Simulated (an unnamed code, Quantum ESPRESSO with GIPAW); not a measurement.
# Which form of SiO2? 29Si NMR of its polymorphs

All values are calculated: GIPAW with PBEsol, plane-wave PAW files from pslibrary 1.0.0 recipes, without spin-orbit coupling (Quantum ESPRESSO with GIPAW, a patched development version). Shifts follow from reference lines fitted to measured solids with this functional and these files. 29Si: δ = (325.3 − σ), zero at TMS, fitted to 10 measured values, from Al2Si2O5(OH)4, BaSiO3, CaAl2Si2H4O10, Li2Si2O5, LiAlSi2O6, Na2Si2O5, SiO2 and SrLi2SiO4, with a scatter of 1.6 ppm r.m.s., with σ taken with the shape term of a sphere. Kinds of site that fitted badly were split off after the misses were seen, so the scatter is that of the points kept. Spans are on the shift scale, from tensors without the shape term.

Some cells are computed entries of the Materials Project and may be hypothetical forms.

4 structures of SiO2 from crystal databases, some of which may be hypothetical or stable only far from ambient conditions:

```
form  space group  atoms in the primitive cell      its edges (Å)       geometry            Si sites
   A         Ia-3                           24   7.32, 7.32, 7.32  atoms relaxed  SiO4, Q4 (8 atoms)
   B         Pcca                           24   7.63, 4.22, 8.50  atoms relaxed  SiO4, Q4 (8 atoms)
   C         Pccn                           24   4.71, 8.09, 8.53  atoms relaxed  SiO4, Q4 (8 atoms)
   D         Ccce                           24  5.76, 5.76, 11.31  atoms relaxed  SiO4, Q4 (8 atoms)
```

One of them gives these 29Si lines:

```
δ_iso (ppm)  relative area  span (ppm)
     -124.4              1        19.1
```

Simulated spectrum, 29Si MAS at 12.5 kHz, 20 T (169.3 MHz), lines broadened by 0.8 ppm; rigid lattice, with dipolar and J couplings left out: a single narrow line at -124.4 ppm.

**Question.** Which form is it?

Form D (Ccce). The calculated lines of all forms:

```
form  δ_iso (ppm)  relative area  span (ppm)
   A       -110.1              1        21.6
   B       -105.2              1        16.8
   C       -116.2              1         9.5
   D       -124.4              1        19.1
```

What tells it apart: from A, the position, 14.3 ppm apart in the mean, several times the scatter of the reference line; from B, the position, 19.2 ppm apart in the mean, several times the scatter of the reference line; from C, the position, 8.1 ppm apart in the mean, several times the scatter of the reference line.

Measured cost of this study's runs, whether or not they are used above (PBEsol, SiO2, 24 atoms), on shared hosts:

| program | run | k-mesh | cutoff | hardware | wall time |
| --- | --- | --- | --- | --- | --- |
| unnamed code | SCF and fields at the nuclei | 3×3×2 | 420 eV | 4 threads of Arm Neoverse V1 | 9.6 s |
| unnamed code | SCF and fields at the nuclei | 4×2×2 | 420 eV | 4 threads of Arm Neoverse V1 | 5.7 s |
| unnamed code | SCF and fields at the nuclei | 3×4×2 | 420 eV | 4 threads of Arm Neoverse V2 | 4.9 s |
| unnamed code | SCF and fields at the nuclei | 3×3×3 | 420 eV | 4 threads of Arm Neoverse V1 | 2.2 s |

Each time is that of one step. Some steps read the files of earlier runs, which need not all be listed here.

[Logs are printed without paths, hosts, clocks, repeated set-up lines and the standing remarks that a program may print on its own settings, such as how far it seeks lower states.]

[Hosts, paths, dates, database ids (printed as entryN), source tags and the programs' standing remarks are cut or masked in the printed files.]

[This study's Quantum ESPRESSO runs used a patched development version (8.0dev).]
